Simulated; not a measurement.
# BP (F-43m): V_B, q = 0, part 2 of 2

One charge state (0) of a vacancy in BP (F-43m), run in a cell of 54 host atoms with 1 B taken out.

Plane-wave PAW DFT, r2SCAN; relaxation and single points of a defect supercell.

So far: Starting point; Relaxation, r2SCAN.

## (3) Single point

Level of this step: plane-wave PAW DFT, r2SCAN; single point of a neutral defect supercell on the structure relaxed with r2SCAN; PAW set soft_1.

This run also reports how far each state near the gap is spread, and the spin density at the nuclei.

Contents of q0_M3.point/input.yaml:

```yaml
crystal:
  checkpoint: "../q0_M3.relax.run"
  host: checkpoint
basis:
  ecutwfc: 500
  xc_grid: 2
hamiltonian:
  xc: r2scan
  pseudopotentials: { kind: paw, paw: { folder: soft_1 } }
kpoints:
  mp_grid: { grid: [2, 2, 2], shift: [0.5, 0.5, 0.5] }
magnetization:
  spin_polarized: true
  initial_magnetization: 3
  spin_locking: { lock_magnetization: hard }
scf:
  occupations: { method: fixed }
  max_iter: 80
output:
  forces: true
  eigenvalues: true
  charged_corrections:
    epsilon: 9.31
    static_epsilon: 9.42
    defect_position: [0.666667, 0.333333, 0.666667]
  eigenstates: { localisation: true }
  populations: true
  efg: {}
checkpoint:
  read: "../q0_M3.relax.run"
  write: "../q0_M3.point.run"
  compress: false
  write_wavefunctions: false
  write_every: 100000
```

Command:

```console
$ dft run input.yaml --threads 8 --pin off --max-ram 15073MiB --backend cpu --events-out ev --progress --plain --runs-dir out
```

Numbers of over 12 decimals in the logs are rounded to 6 here.

The log of the run:

```text
[...]
crystal.checkpoint: the structure is that of <dir>, a `relax` run, at its step 5: its result, under r2scan at a charge of 0 e; 53 atoms read, 0 with a starting moment; crystal.structure_sha256 for this input is
[...]
Crystal: 53 atoms, lattice volume = 602.196 Å³
Basis set: ecut = 500 eV, 15353 PW (Γ), exchange–correlation on 144×144×144 points (8 copies of the dense FFT grid, shifted against one another)
Bands: 161, of which v1, the nominal top of the filled ones, is band 107 counted from 1 (106 counted from 0)
Symmetry: 1 space group operations
[...]
k-points: 4 of 8 (time reversal used)
[...]
Stability of the state it starts from, as read at its close in the collinear treatment: not read, because the mixer in use, unlike msr1, does not test its closes by its own steps (another_mixer); its run was given moments
Starting moments: Σ|m| = 3 μB on 53 of 53 sites; this step starts from the density that it was given
[...]
SCF iter   1: F=—  HF=-24588.872373 eV  |F-HF|=—  |Δ(HF+E_count)|=         —  Δρ=8.14e-7 (↑7.86e-7 ↓8.14e-7)  dr2=1.20e-8  dr2_τ=4.43e-11  dr2_m=1.76e-11  M=3.000 μB ∫|m|=3.086 μB  β_m=1.20  ethr=1.78e-11  ⟨swp⟩=3.5  Hψ=3054  notcnv=0
[...]
SCF iter   2: F=-24588.872373 eV  HF=-24588.872373 eV  |F-HF|=4.44e-9  |Δ(HF+E_count)|=   3.48e-9  Δρ=6.18e-7 (↑6.07e-7 ↓6.18e-7)  dr2=6.92e-9  dr2_τ=2.49e-11  dr2_m=2.02e-12  M=3.000 μB ∫|m|=3.086 μB  ethr=5.62e-12  ⟨swp⟩=2.0  Hψ=2172  notcnv=0
SCF 1 converged in 2 iterations: F = -24588.872373 eV  dr2 = 6.92e-9
[...]
this state was not tested for a lower state beside it, because the mixer in use, unlike msr1, does not test its closes by its own steps (another_mixer; see scf.mixing.algorithm and scf.lower_state_search)
SCF converged after 2 iterations
Magnetization: 3.0000 μB (108.0000 up, 105.0000 down)
Absolute magnetization: 3.0877 μB (∫|ρ↑−ρ↓|, with the PAW one-centre terms)
[...]
Per-site moments (μB) at R_I (Å): [(0.00116098, 0.797638), (0.033124, 0.797653), (0.000958882, 0.797785), [... 50 left out ...]
Free energy (F): -24588.872373 eV
[...]
Internal energy: -24588.872373 eV  (E = F + TS)
E sigma→0 (E₀):  -24588.872373 eV
Fermi energy:    9.812970 (↑ 9.998863, ↓ 9.145006) eV
[...]
--- Forces (eV/Å), atoms counted from 1 ---
  atom   1  B      0.00180452     0.00012036    -0.01100278
  atom   2  P     -0.00335525     0.00216225     0.01403384
  [... 2 atoms left out ...]
  atom   5  B      0.00259972     0.00304338    -0.00844877
  [... 3 atoms left out ...]
  atom   9  B      0.00419476    -0.00153844    -0.01752605
  [... 1 atom left out ...]
  atom  11  B      0.00124181    -0.00360361    -0.01778179
  [... 10 atoms left out ...]
  atom  22  P      0.00545013     0.01064219     0.00555761
  [... 1 atom left out ...]
  atom  24  P     -0.00299243     0.00886618     0.01747347
  [... 3 atoms left out ...]
  atom  28  P     -0.00784526     0.00682541     0.00234311
  [... 8 atoms left out ...]
  atom  37  B      0.00465035    -0.00453946    -0.00754369
  [... 2 atoms left out ...]
  atom  40  P      0.00074683    -0.00275137     0.01273308
  [... 2 atoms left out ...]
  atom  43  B      0.00160666    -0.00261046    -0.01559622
  [... 8 atoms left out ...]
  atom  52  B      0.00457522    -0.00381807    -0.00838584
  [... 1 atom left out ...]
  max |Σ_I F_I| component: 1.31e-3 eV/Å
--- PAW observables at the nuclei: V_zz in 10²¹ V/m², potentials from the cell's mean, atoms counted from 1 ---
  [... 8 lines on atoms farther from the defect left out ...]
  atom   5  B  V_zz =    +0.145751   η = 0.5897   by run symmetry: allowed
            electrostatic potential = -326.534557 V   contact ρ = 485.117920 e/Å³   contact ρ_s (e/Å³): all electrons +0.056207, valence +0.072467
  [... 6 lines on atoms farther from the defect left out ...]
  atom   9  B  V_zz =    +0.145327   η = 0.6069   by run symmetry: allowed
[...]
atom  11  B  V_zz =    +0.208382   η = 0.1841   by run symmetry: allowed
[...]
atom  22  P  V_zz =    +1.953571   η = 0.0014   by run symmetry: allowed
[...]
atom  24  P  V_zz =    +2.045279   η = 0.1831   by run symmetry: allowed
[...]
atom  28  P  V_zz =    +2.051872   η = 0.1746   by run symmetry: allowed
[...]
atom  37  B  V_zz =    +0.147324   η = 0.5927   by run symmetry: allowed
[...]
atom  40  P  V_zz =    +2.039086   η = 0.1778   by run symmetry: allowed
[...]
atom  43  B  V_zz =    +0.211358   η = 0.1921   by run symmetry: allowed
[...]
atom  52  B  V_zz =    +0.209473   η = 0.1859   by run symmetry: allowed
[...]
--- Band table (eV; the first three rows and the last of 8) ---
[...]
[... further k-points left out ...]
--- Löwdin populations: 53 sites ---
  site symbol       q [e]    m [muB]
     0      B      3.6707     0.0011
     1      P      4.2483     0.0642
  [... 2 atoms left out ...]
     4      B      3.6637     0.0228
  [... 3 atoms left out ...]
     8      B      3.6636     0.0228
  [... 1 atom left out ...]
    10      B      3.6623     0.0267
  [... 10 atoms left out ...]
    21      P      4.4971     0.5156
  [... 1 atom left out ...]
    23      P      4.4867     0.5342
  [... 3 atoms left out ...]
    27      P      4.4865     0.5346
  [... 8 atoms left out ...]
    36      B      3.6638     0.0227
  [... 2 atoms left out ...]
    39      P      4.4874     0.5337
  [... 2 atoms left out ...]
    42      B      3.6623     0.0265
  [... 8 atoms left out ...]
    51      B      3.6624     0.0264
  [... 1 atom left out ...]
  spilling = 0.008610 (of n_electrons = 213.000000)
```

Elapsed: 24 s, on 8 threads of Intel Xeon Platinum 8375C at 2.90GHz (Ice Lake), shared host; peak memory 4.4 GiB.

From eigenstates.tsv, first k-point; energies on the run's zero. The participation number counts the atoms that a state is spread over, of 53; bands count from 0.

| spin | band | energy (eV) | occupation | participation | largest share on | share |
| --- | --- | --- | --- | --- | --- | --- |
| down | 99 | 8.102 | 1.00 | 45.9 | B5 | 0.03 |
| down | 100 | 8.366 | 1.00 | 45.0 | P22 | 0.03 |
| down | 101 | 8.370 | 1.00 | 45.0 | P22 | 0.03 |
| down | 102 | 8.484 | 1.00 | 45.2 | P47 | 0.03 |
| down | 103 | 9.141 | 1.00 | 44.4 | P40 | 0.03 |
| down | 104 | 9.145 | 1.00 | 44.4 | P24 | 0.03 |
| down | 105 | 10.258 | 0.00 | 6.9 | P22 | 0.35 |
| down | 106 | 10.888 | 0.00 | 9.2 | P40 | 0.28 |
| down | 107 | 10.890 | 0.00 | 9.2 | P24 | 0.25 |
| down | 108 | 11.614 | 0.00 | 50.1 | P24 | 0.04 |
| down | 109 | 11.614 | 0.00 | 50.4 | P28 | 0.04 |
| up | 102 | 8.370 | 1.00 | 40.0 | P22 | 0.06 |
| up | 103 | 8.951 | 1.00 | 35.7 | P40 | 0.08 |
| up | 104 | 8.954 | 1.00 | 35.6 | P24 | 0.09 |
| up | 105 | 9.350 | 1.00 | 9.1 | P22 | 0.30 |
| up | 106 | 9.996 | 1.00 | 13.3 | P40 | 0.21 |
| up | 107 | 9.999 | 1.00 | 13.4 | P24 | 0.21 |
| up | 108 | 11.534 | 0.00 | 52.0 | P12 | 0.03 |
| up | 109 | 11.534 | 0.00 | 52.0 | P44 | 0.03 |
| up | 110 | 11.543 | 0.00 | 51.6 | P14 | 0.03 |
| up | 111 | 11.859 | 0.00 | 48.3 | P6 | 0.03 |
| up | 112 | 11.859 | 0.00 | 48.3 | P10 | 0.03 |

Under r2SCAN at the first k-point of a 2×2×2 shifted mesh, the highest filled state is spin up, spread over 13 of 53 atoms, and the lowest empty one, 0.26 eV above it, is spin down, spread over 7 of 53 atoms.

Valence electrons by atom (Löwdin), nearest atoms first, with the excess over far atoms of the same element, which can also hold differences between inequivalent host sites (the log counts sites from 0):

| atom | distance from the centre (Å) | electrons | excess |
| --- | --- | --- | --- |
| P22 | 1.93 | 4.497 | 0.243 |
| P40 | 1.93 | 4.487 | 0.234 |
| P24 | 1.94 | 4.487 | 0.233 |
| P28 | 1.94 | 4.487 | 0.233 |
| B11 | 3.15 | 3.662 | -0.010 |
| B43 | 3.15 | 3.662 | -0.010 |
| B52 | 3.15 | 3.662 | -0.010 |
| B5 | 3.15 | 3.664 | -0.008 |

The largest moments in the atoms' spheres: P28 0.19, P40 0.19, P24 0.19, P22 0.18, P34 0.03, P4 0.03 μB.

Isotropic hyperfine couplings from the contact spin densities (Fermi contact term with core polarisation, no dipolar part), the largest:

| atom | isotope | distance from the centre (Å) | contact spin density (e/Å³) | A (MHz) |
| --- | --- | --- | --- | --- |
| P22 | 31P | 1.93 | 3.36 | 300.5 |
| P40 | 31P | 1.93 | 3.26 | 291.3 |
| P24 | 31P | 1.94 | 3.25 | 290.3 |
| P28 | 31P | 1.94 | 3.24 | 290.2 |
| P16 | 31P | 4.87 | 0.638 | 57.1 |
| P32 | 31P | 4.87 | 0.638 | 57.1 |
| P2 | 31P | 4.87 | 0.637 | 57.0 |
| P34 | 31P | 4.87 | 0.633 | 56.7 |
| P20 | 31P | 4.87 | 0.633 | 56.6 |
| P4 | 31P | 4.87 | 0.632 | 56.6 |

From the caveats of place-levels on the r2SCAN run of this state at a 2×2×2 shifted mesh, each cut to its opening words:

- charge 0 (3 μB): its moments are held at its close (magnetization.spin_locking), by a field of 0.064 eV a Bohr magneton, and its energy and levels are of the state that this [...]
- charge 0 (3 μB): flagged: stability check not made

## (4) What came out

```yaml
charge: 0
total_moment: 3.00 μB, locked in the input
energy_over_the_lowest_state_of_this_charge_uncorrected: 0.37 eV
energy_gained_in_the_first_finished_relaxation_of_this_state_as_set_up: 1.54 eV, from the randomly displaced start
largest_displacement_from_the_ideal_sites: 0.01 Å
atoms_nearest_to_the_centre: P 1.93, P 1.93, P 1.94, P 1.94, B 3.15, B 3.15, B 3.15, B 3.15, B 3.15, B 3.15, B 3.15, B 3.15, B 3.15, B 3.15 Å
highest_filled_state_at_the_first_k_point: spin up, spread over 13 of 53 atoms
lowest_empty_state_at_the_first_k_point: 0.26 eV above it, spin down, spread over 7 of 53 atoms
largest_contact_hyperfine_coupling: 300 MHz (31P, P22)
```

In words: At charge 0 the cell relaxes by 1.54 eV from its start (a figure that depends in part on that start) in its first finished relaxation; after the last one (r2SCAN) atoms stand up to 0.01 Å from the ideal sites; at the first k-point the highest filled state is spread over 13 of 53 atoms and the lowest empty one lies 0.26 eV above it. place-levels (r2SCAN) holds charge 0 at 1 μB (lowest) and 3 μB (0.37 eV over the lowest), and puts (+1/0) at 0.21 eV and (0/−1) at 0.69 eV above the valence top, with a gap of 1.34 eV. Another run of this charge, with another spin or start, lies 0.37 eV lower under r2SCAN at a 2×2×2 shifted mesh, so this is not the ground state. The energy fell by 1.543 eV from the randomly displaced start; against the sites as typed, B41 ends farthest off, by 0.01 Å, once the mean shift is taken out. Keep in mind: r2SCAN makes the gap too small and tends to spread out bound carriers.

[Logs are printed without paths, hosts, clocks, repeated set-up lines and the standing remarks that a program may print on its own settings, such as how far it seeks lower states.]

[Hosts, paths, dates, database ids (printed as entryN), source tags and the programs' standing remarks are cut or masked in the printed files.]

[A defect's name tells the site on which it was built; relaxed atoms can leave that site.]

[For some hosts the program warned that the k-mesh of the response run may be too coarse for force constants and the static dielectric constant; such warnings are not shown here.]
